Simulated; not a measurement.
# Bands by layer and vacuum level of the (110) face of CSO (12-atom slab), part 3 of 4

Aim: the bands that angle-resolved photoemission would see on the (110) face of CSO (12-atom slab), and the vacuum level.

DFT, LDA, plane-wave PAW, default files, scalar-relativistic.

So far, gap on the k-mesh (eV): step 2 (the crystal that the slab is cut from) 4.78.

## 4. Bands by layer (continued)

A(k,E), top over k along the path and E. Zero: valence-band maximum.

Ten even steps from '_' (0.04 eV⁻¹) to '@' (2.54 eV⁻¹), each cell a mean:
```
....----....::::::::....--::::------....::--....::::::::::..
..________..::::::::..________..::....__________..::::::..__
++==::..--==--::::--====::----....--++++--::--====--::::--==
==++####++++++****++++++**++==**##**====**##**++++******++==
....::::::::::--==--....::::------::......::::..::--==----::
____________________________________________________________
____________________________________________________________
____________________________________________________________
____________________________________________________________
____________________________________________________________
____________________________________________________________
____________________________________________________________
==++++**++++++++++++++++**++++++++++==++++****++++++++++++==
++++======++++++++++++======++++++++++++======++++++++++++++
____________________________________________________________
____________________________________________________________
____________________________________________________________
____________________________________________________________
____________________________________________________________
::--==++==--==++++==----======++++==----==++==----++**++====
@@@@%%%%@@@@@@%%%%@@@@@@%%%%%%%%%%@@@@@@%%##%%@@@@@@%%%%%%%%
====------==--::::--==========::::--============--::::::--==
```
Columns: k along the path (Å⁻¹) from 0 to 5.81 (not evenly spaced); rows upwards: E (eV) from -5.35 to 7.07.

A(k,E), middle over k along the path and E. Zero: valence-band maximum.

Ten even steps from '0' (0.02 eV⁻¹) to '9' (1.27 eV⁻¹), each cell a mean:
```
124511233221432344113521233321
101101211210000221100101211110
531134433343233112442124433334
567765677656765776557765577765
234433356423443553223443356543
000000000000000000000000000000
000000000000000000000000000000
000000000000000000000000000000
000000000000000000000000000000
000000000000000000000000000000
000000000000000000000000000000
000000000000011000000000000011
556766667666766665556766667666
877666666777666667777666766666
110011100111011001110001100011
000000000000000000000000000000
000000000000000000000000000000
000000000000000000000000000000
000000000000000000000000001000
445654567544555665445654567655
998788877899877778998788876777
322233322233233222332223322233
```
Columns: k along the path (Å⁻¹) from 0 to 5.81 (not evenly spaced); rows upwards: E (eV) from -5.35 to 7.07.

Peaks of A(k,E) at the labelled points: for each region the eleven nearest the zero at most, each over 6 % of that point's highest, and the highest may be left out; weight and spread sum the levels within three half widths or 0.3 eV, so near peaks share levels. Peaks of the spectral function, the first 40 of 78 rows:

| point | weight on | E (eV) | A (1/eV) | weight near the peak | rms spread of levels (eV) |
| --- | --- | --- | --- | --- | --- |
| (½,0) | total | -4.67 | 10.85 | 12 | 0.229 |
| (½,0) | total | -0.49 | 8.329 | 8 | 0.203 |
| (½,0) | total | 5.63 | 7.27 | 6 | 0.159 |
| (½,0) | top | -4.69 | 2.938 | 3.001 | 0.218 |
| (½,0) | top | -0.35 | 2.263 | 2 | 0.176 |
| (½,0) | top | 5.63 | 2.002 | 1.56 | 0.145 |
| (½,0) | middle | -4.39 | 1.416 | 1.504 | 0.22 |
| (½,0) | middle | -0.55 | 1.38 | 1.284 | 0.237 |
| (½,0) | middle | -0.09 | 0.827 | 1.284 | 0.237 |
| (½,0) | middle | 4.91 | 0.713 | 0.653 | 0.215 |
| (½,0) | middle | 5.63 | 0.873 | 0.701 | 0.163 |
| Γ | total | -4.23 | 10.86 | 11 | 0.221 |
| Γ | total | -0.27 | 12.1 | 8 | 0.05 |
| Γ | total | 4.83 | 9.582 | 8 | 0.161 |
| Γ | total | 6.11 | 2.518 | 2 | 0.261 |
| Γ | total | 6.85 | 3.351 | 3 | 0.229 |
| Γ | top | -4.45 | 2.507 | 2.999 | 0.262 |
| Γ | top | -0.27 | 3.007 | 1.999 | 0.052 |
| Γ | top | 4.87 | 2.263 | 1.98 | 0.161 |
| Γ | top | 6.11 | 0.837 | 0.654 | 0.258 |
| Γ | top | 6.75 | 0.698 | 0.59 | 0.252 |
| Γ | middle | -4.17 | 1.368 | 1.251 | 0.212 |
| Γ | middle | -0.27 | 1.922 | 1.266 | 0.048 |
| Γ | middle | 4.79 | 1.542 | 1.223 | 0.163 |
| Γ | middle | 5.57 | 0.545 | 0.513 | 0.291 |
| Γ | middle | 6.83 | 0.646 | 0.48 | 0.125 |
| (0,½) | total | -4.87 | 7.43 | 8 | 0.259 |
| (0,½) | total | -4.27 | 10.49 | 10 | 0.25 |
| (0,½) | total | -0.23 | 12.24 | 8 | 0.043 |
| (0,½) | total | 4.89 | 7.472 | 8 | 0.211 |
| (0,½) | total | 5.19 | 7.095 | 8 | 0.211 |
| (0,½) | total | 6.95 | 6.33 | 4 | 0.035 |
| (0,½) | top | -4.89 | 2.123 | 2.073 | 0.254 |
| (0,½) | top | -4.25 | 2.362 | 2.306 | 0.257 |
| (0,½) | top | -0.21 | 3.102 | 2 | 0.036 |
| (0,½) | top | 5.27 | 2.131 | 2.002 | 0.202 |
| (0,½) | top | 6.97 | 1.588 | 0.995 | 0.032 |
| (0,½) | middle | -4.87 | 0.728 | 0.977 | 0.259 |
| (0,½) | middle | -4.29 | 1.48 | 1.278 | 0.213 |
| (0,½) | middle | -0.25 | 1.969 | 1.262 | 0.032 |

The DOS has structure finer than the step of the table below, so its rows give means over 1 eV, whole bins alone (the curve runs from -23.0 to 7.78 eV). Peaks (eV: height): total -13.3: 31.6, -4.8: 27.7, -4.3: 37.0, -0.2: 31.6; O 2p -6.3: 8.93, -4.8: 11.9, -4.3: 15.6, -0.2: 7.26; S 3p -4.2: 6.35, -0.2: 22.2, 4.9: 5.20; C 2p -13.3: 8.10, -4.8: 9.63, -4.3: 10.2, 4.9: 10.7; S 3s -13.3: 14.9, -6.3: 2.21, -4.2: 3.95.

The DOS by E, zero at the valence-band maximum; means over each step; values in states/eV/cell:

| E (eV) | total | O 2p | S 3p | C 2p | S 3s | O 2s | C 2s |
| --- | --- | --- | --- | --- | --- | --- | --- |
| -22 | 0.00263 | 2.3e-4 | 0 | 4.1e-4 | 1.6e-5 | 0.00148 | 4.5e-4 |
| -21 | 8.00 | 0.679 | 0.0563 | 1.23 | 0.0502 | 4.51 | 1.38 |
| -20 | 4.0e-5 | 0 | 0 | 0 | 0 | 2.3e-5 | 6.9e-6 |
| -19 | 0 | 0 | 0 | 0 | 0 | 0 | 0 |
| -18 | 0 | 0 | 0 | 0 | 0 | 0 | 0 |
| -17 | 0 | 0 | 0 | 0 | 0 | 0 | 0 |
| -16 | 0 | 0 | 0 | 0 | 0 | 0 | 0 |
| -15 | 0 | 0 | 0 | 0 | 0 | 0 | 0 |
| -14 | 0.593 | 0.00257 | 0.0347 | 0.152 | 0.280 | 0.00619 | 0.110 |
| -13 | 7.41 | 0.0318 | 0.440 | 1.90 | 3.49 | 0.0728 | 1.38 |
| -12 | 0 | 0 | 0 | 0 | 0 | 0 | 0 |
| -11 | 0 | 0 | 0 | 0 | 0 | 0 | 0 |
| -10 | 0 | 0 | 0 | 0 | 0 | 0 | 0 |
| -9 | 0 | 0 | 0 | 0 | 0 | 0 | 0 |
| -8 | 0 | 0 | 0 | 0 | 0 | 0 | 0 |
| -7 | 0.515 | 0.248 | 0.0515 | 0.00563 | 0.0655 | 0.0993 | 0.0383 |
| -6 | 7.49 | 3.87 | 0.513 | 0.0753 | 0.842 | 1.56 | 0.519 |
| -5 | 10.6 | 4.47 | 1.64 | 3.51 | 0.614 | 0.0958 | 0.137 |
| -4 | 13.4 | 5.29 | 2.51 | 3.38 | 1.52 | 0.182 | 0.250 |
| -3 | 0 | 0 | 0 | 0 | 0 | 0 | 0 |
| -2 | 0 | 0 | 0 | 0 | 0 | 0 | 0 |
| -1 | 2.42 | 0.588 | 1.69 | 0.117 | 0.00197 | 0.00285 | 2.5e-4 |
| 0 | 13.6 | 3.10 | 9.56 | 0.770 | 0.0150 | 0.0106 | 0.00334 |
| 1 | 0 | 0 | 0 | 0 | 0 | 0 | 0 |
| 2 | 0 | 0 | 0 | 0 | 0 | 0 | 0 |
| 3 | 0 | 0 | 0 | 0 | 0 | 0 | 0 |
| 4 | 0.0232 | 0.00481 | 0.00516 | 0.0104 | 0 | 3.8e-5 | 1.9e-4 |
| 5 | 13.7 | 2.91 | 3.02 | 6.30 | 0.00205 | 0.0152 | 0.0584 |
| 6 | 3.13 | 0.538 | 0.562 | 1.15 | 0.0149 | 0.0250 | 0.165 |
| 7 | 6.09 | 0.168 | 1.23 | 0.265 | 0.229 | 0.118 | 1.42 |

Simulated valence spectra by photon energy, shown to 13 eV, since a deeper line would dwarf them at some energies; the 100 % can be that line's tail at the edge; this run's widths, added to any smearing of the DOS itself: Gaussian 0.15 eV, Lorentzian 0.1 eV. Table of intensity by binding energy, zero at the valence-band maximum; values in % of the maximum within 13 eV:

```
binding energy (eV)  40.8 eV  100 eV  1486.7 eV  5414.7 eV
                 -1    0.380   0.616      0.586      0.269
                  0     24.7    42.6       39.9       15.6
                  1     1.44    2.40       2.38       1.02
                  2    0.436   0.572      0.557      0.380
                  3    0.794   0.871      0.866      0.793
                  4     24.9    29.0       39.9       42.1
                  5     46.4    41.6       23.8       20.4
                  6     31.3    38.8       50.0       46.6
                  7     1.32    1.62       2.15       2.05
                  8    0.313   0.366      0.461      0.446
                  9    0.163   0.192      0.266      0.271
                 10    0.115   0.139      0.241      0.266
                 11    0.110   0.140      0.333      0.398
                 12    0.188   0.259      0.837       1.06
```

Maxima picked by a test of local sharpness, so broad peaks and shoulders can be missing; peaks within 0.45 eV of a curve's cut are left out. Valence peaks, by row:

```csv
photon energy (eV),binding energy (eV),height (% of the maximum within 13 eV),main shell,its share (%)
40.8,21.15,49.63,O 2s,39.96
40.8,13.35,36.99,C 2p,47.39
40.8,6.249,58.99,O 2p,81.87
40.8,4.799,100,O 2p,67.48
40.8,4.349,97.59,O 2p,69.46
40.8,0.2493,53.03,O 2p,74.47
100,21.15,91.36,O 2s,68.85
100,13.35,53.11,S 3s,46.76
100,6.249,74.64,O 2p,60.14
100,4.799,89.6,O 2p,69.25
100,4.349,100,O 2p,64.19
100,0.2493,90.77,S 3p,56.54
1487,21.1,163,O 2s,88.74
1487,13.35,205.3,S 3s,84.86
1487,6.299,100,O 2s,51.42
1487,4.249,98.97,S 3s,58.18
1487,0.2493,81.83,S 3p,92
5415,21.05,130.8,O 2s,90.18
5415,13.35,268,S 3s,92.4
5415,6.299,95.07,S 3s,46.96
5415,4.249,100,S 3s,81.76
5415,0.2493,31.9,S 3p,92.57
```

The planar mean, electrostatic potential oscillates, so the rows of the table below give means over windows of 1 Å about each position, cut where the curve ends. Its maxima inside the range that stand out by 2 % of the span (Å: eV): 9.0: 6.50, 11.9: 7.15, 14.9: 6.50. Its minima: 7.8: -4.36, 10.3: -4.51, 13.6: -4.51, 16.1: -4.36.

From the valence-band maximum. The planar mean, electrostatic potential by z; means over each step:

```
z (Å)  planar mean, electrostatic potential (eV)
    0                                       7.37
    1                                       7.37
    2                                       7.37
    3                                       7.37
    4                                       7.37
    5                                       7.36
    6                                       7.16
    7                                       2.71
    8                                      -1.03
    9                                       5.97
   10                                      -1.18
   11                                       2.92
   12                                       6.97
   13                                       1.71
   14                                     -0.139
   15                                       5.88
   16                                      -1.87
   17                                       3.83
   18                                       7.23
   19                                       7.36
   20                                       7.37
   21                                       7.37
   22                                       7.37
   23                                       7.37
```

The intensity has structure finer than the step of the table below, so its rows give means over 1 eV, whole bins alone (the curve runs from -23.0 to 1.38 eV). Peaks (eV: height): C K -21.0: 21.2, -13.3: 36.9, -4.5: 100.0, -0.2: 14.8; C K, E along x -4.5: 137, -0.3: 21.0; C K, E along y -21.0: 60.7, -13.3: 105, -4.4: 28.0; C K, E along z -4.5: 136, -0.2: 21.9; O K -6.2: 49.8, -4.5: 99.6, -0.3: 42.6.

Shapes are the site's partial DOS without matrix elements, which overweights lines from ligand s bands. Intensity against emission energy less the core level's binding energy, zero at the valence-band maximum; means over each step; 7 of 13 lines; values in % of the unpolarised maximum:

```csv
emission energy less the core level's binding energy (eV),C K,"C K, E along x","C K, E along y","C K, E along z",O K,"O K, E along x","O K, E along y"
-22,2.74,0.300,7.92,0.0132,1.24,0.147,3.54
-21,16.5,2.26,47.2,0.0422,6.41,0.869,18.3
-20,2.04,0.348,5.77,0.0152,0.949,0.169,2.66
-19,0.114,0.0269,0.303,0.0125,0.0920,0.0343,0.217
-18,0.0690,0.0218,0.171,0.0143,0.0571,0.0323,0.111
-17,0.0700,0.0238,0.170,0.0166,0.0511,0.0354,0.0849
-16,0.104,0.0310,0.260,0.0198,0.0535,0.0407,0.0812
-15,0.296,0.0607,0.802,0.0247,0.0638,0.0486,0.0962
-14,11.6,1.62,33.0,0.0948,0.212,0.0856,0.480
-13,22.9,3.22,65.4,0.166,0.356,0.127,0.845
-12,0.876,0.161,2.42,0.0501,0.124,0.0935,0.190
-11,0.152,0.0733,0.322,0.0611,0.152,0.120,0.219
-10,0.112,0.0888,0.162,0.0854,0.222,0.168,0.338
-9,0.123,0.128,0.112,0.129,0.373,0.256,0.627
-8,0.183,0.218,0.107,0.225,0.907,0.466,1.86
-7,0.717,0.807,0.494,0.852,14.5,2.75,39.6
-6,3.80,4.54,1.91,4.94,38.7,9.59,101
-5,59.9,81.1,14.3,84.4,60.6,74.9,30.2
-4,54.8,72.2,18.4,73.9,59.3,72.5,31.2
-3,2.20,2.66,0.935,2.99,3.78,4.31,2.37
-2,0.428,0.568,0.122,0.594,1.30,1.64,0.554
-1,4.56,6.54,0.454,6.68,14.9,21.3,1.31
0,10.4,14.5,1.06,15.6,29.7,42.3,2.34
```

Shapes are the site's partial DOS without matrix elements, which overweights lines from ligand s bands. Emission peaks, by row:

```
               line  energy (eV)  height (%)
                C K       -21.05       21.26
                C K       -13.35       36.99
                C K       -4.499         100
                C K      -0.2493       14.88
     C K, E along x       -4.549       136.9
     C K, E along x      -0.2993       21.17
     C K, E along y       -21.05       60.85
     C K, E along y       -13.35       105.6
     C K, E along y       -4.399       28.18
     C K, E along z       -4.549       136.5
     C K, E along z      -0.2493       22.01
                O K       -21.05       8.113
                O K       -6.249       49.85
                O K       -4.499         100
                O K      -0.2993        42.8
     O K, E along x       -4.499       126.8
     O K, E along x      -0.2993       62.03
     O K, E along y       -21.05       23.24
     O K, E along y       -6.249       138.7
     O K, E along y       -4.399       47.83
     O K, E along z       -4.499       126.7
     O K, E along z      -0.2993       63.05
           S K-beta       -4.449        34.8
           S K-beta      -0.2993         100
S K-beta, E along x       -4.549       15.57
S K-beta, E along x      -0.2993       144.4
S K-beta, E along y       -13.35       12.74
S K-beta, E along y       -6.199       18.55
S K-beta, E along y       -4.399       77.22
S K-beta, E along y      -0.3493       7.773
S K-beta, E along z       -4.649       12.92
S K-beta, E along z      -0.2993       147.8
             S L2,3       -13.35         100
             S L2,3       -6.249          23
             S L2,3       -4.349       47.31
```

The spectra weight each projected shell by its atomic cross section (Dirac–Hartree–Slater) and angular factor, for unpolarised light with the analyser at 90° from the beam. Broadening, on top of any smearing of the DOS itself: a Gaussian of 0.15 eV and a Lorentzian of 0.1 eV plus 0 times the binding energy (full widths), Fermi edge at 300 K. Each atom is damped by exp[−depth/(λ cos θ)], θ = 75° from the normal, λ from the universal curve. Curves are cut 10 eV under the photon energy, above any shell that the free atom's threshold puts out of reach, or at the lower edge of the window: 23 eV at 40.8 eV, 23 eV at 100 eV, 23 eV at 1486.7 eV and 23 eV at 5414.7 eV. Dipole terms alone, which is rough above 3 keV; no background, satellites or final-state effects.

Share of each shell in the spectrum's area (%), by photon energy:

```csv
shell,40.8 eV,100 eV,1486.7 eV,5414.7 eV
C 2s,5.0,6.4,6.4,4.9
C 2p,20.3,7.5,0.4,0.1
O 2s,6.2,15.9,32.9,29.9
O 2p,61.3,44.6,4.6,1.1
S 3s,3.4,7.5,36.3,55.9
S 3p,3.7,18.1,19.3,8.2
```

Regions along c: top from 14.9 to 20.2 Å, middle from 10.6 to 13.3 Å. The middle region lies between layers and holds no atom.

States with weight above 0.08 nearest the zero at (½,0) of the zone, within the window kept, -5.0 to 7.1 eV (levels that the program groups as degenerate share a row):

```csv
E (eV),"weight, total","weight, top","weight, middle"
-4.28,1.00,0.17,0.12
-4.28,1.00,0.13,0.26
-0.62,1.00,0.18,0.28
-0.57,1.00,0.07,0.20
-0.52,1.00,0.04,0.20
-0.47,1.00,0.30,0.16
-0.35,1.00,0.46,0.02
-0.33,1.00,0.43,0.03
-0.12,1.00,0.31,0.14
-0.01,1.00,0.20,0.25
```

States with weight above 0.08 nearest the zero at Γ of the zone, within the window kept, -5.0 to 7.1 eV (levels that the program groups as degenerate share a row):

```
E (eV)  weight, total  weight, top  weight, middle
 -4.04           1.00         0.12            0.17
 -4.04           1.00         0.27            0.10
 -0.34           1.00         0.23            0.23
 -0.30           1.00         0.47            0.01
 -0.30           1.00         0.39            0.07
 -0.28           1.00         0.12            0.21
 -0.26           1.00         0.15            0.29
 -0.25           1.00         0.09            0.20
 -0.20           1.00         0.25            0.12
 -0.19           1.00         0.29            0.13
```

States with weight above 0.08 nearest the zero at (0,½) of the zone, within the window kept, -5.0 to 7.1 eV (levels that the program groups as degenerate share a row):

```
E (eV)  weight, total  weight, top  weight, middle
 -4.85           2.00         0.51            0.16
 -4.43           2.00         0.54            0.20
 -4.33           2.00         0.33            0.42
 -4.17           2.00         0.55            0.17
 -4.16           2.00         0.38            0.32
 -0.29           2.00         0.22            0.43
 -0.25           2.00         0.11            0.65
 -0.21           2.00         0.77            0.12
 -0.18           2.00         0.90            0.06
  4.80           2.00         0.27            0.46
```

States with weight above 0.08 nearest the zero at (½,½) of the zone, within the window kept, -5.0 to 7.1 eV (levels that the program groups as degenerate share a row):

| E (eV) | weight, total | weight, top | weight, middle |
| --- | --- | --- | --- |
| -4.42 | 2.00 | 0.50 | 0.31 |
| -4.34 | 2.00 | 0.94 | 0.02 |
| -4.30 | 2.00 | 0.18 | 0.36 |
| -4.21 | 2.00 | 0.28 | 0.36 |
| -0.61 | 2.00 | 0.41 | 0.47 |
| -0.46 | 2.00 | 0.64 | 0.16 |
| -0.10 | 2.00 | 0.61 | 0.30 |
| 0.00 | 2.00 | 0.34 | 0.34 |
| 4.77 | 2.00 | 0.37 | 0.32 |
| 4.87 | 2.00 | 0.56 | 0.21 |

The largest force component on a free atom is 0.012 eV/Å, so the atoms are at rest for these settings too.

Measured cost: 46 s on 4 threads of Intel Xeon at 2.60GHz (Ice Lake), shared host (SCF, states at listed k-points, fields at the nuclei and DOS, LDA, CSO, 12 atoms, k-mesh 12×10×1, cutoff 420 eV).

[end of part 3 of 4]

[Logs are printed without paths, hosts, clocks, repeated set-up lines and the standing remarks that a program may print on its own settings, such as how far it seeks lower states.]

[Hosts, paths, dates, database ids (printed as entryN), source tags and the programs' standing remarks are cut or masked in the printed files.]

[Maps of the electrostatic potential energy from the program leave out the sawtooth potential of an applied field or a dipole correction, so their vacuum need not be flat; work functions include it.]
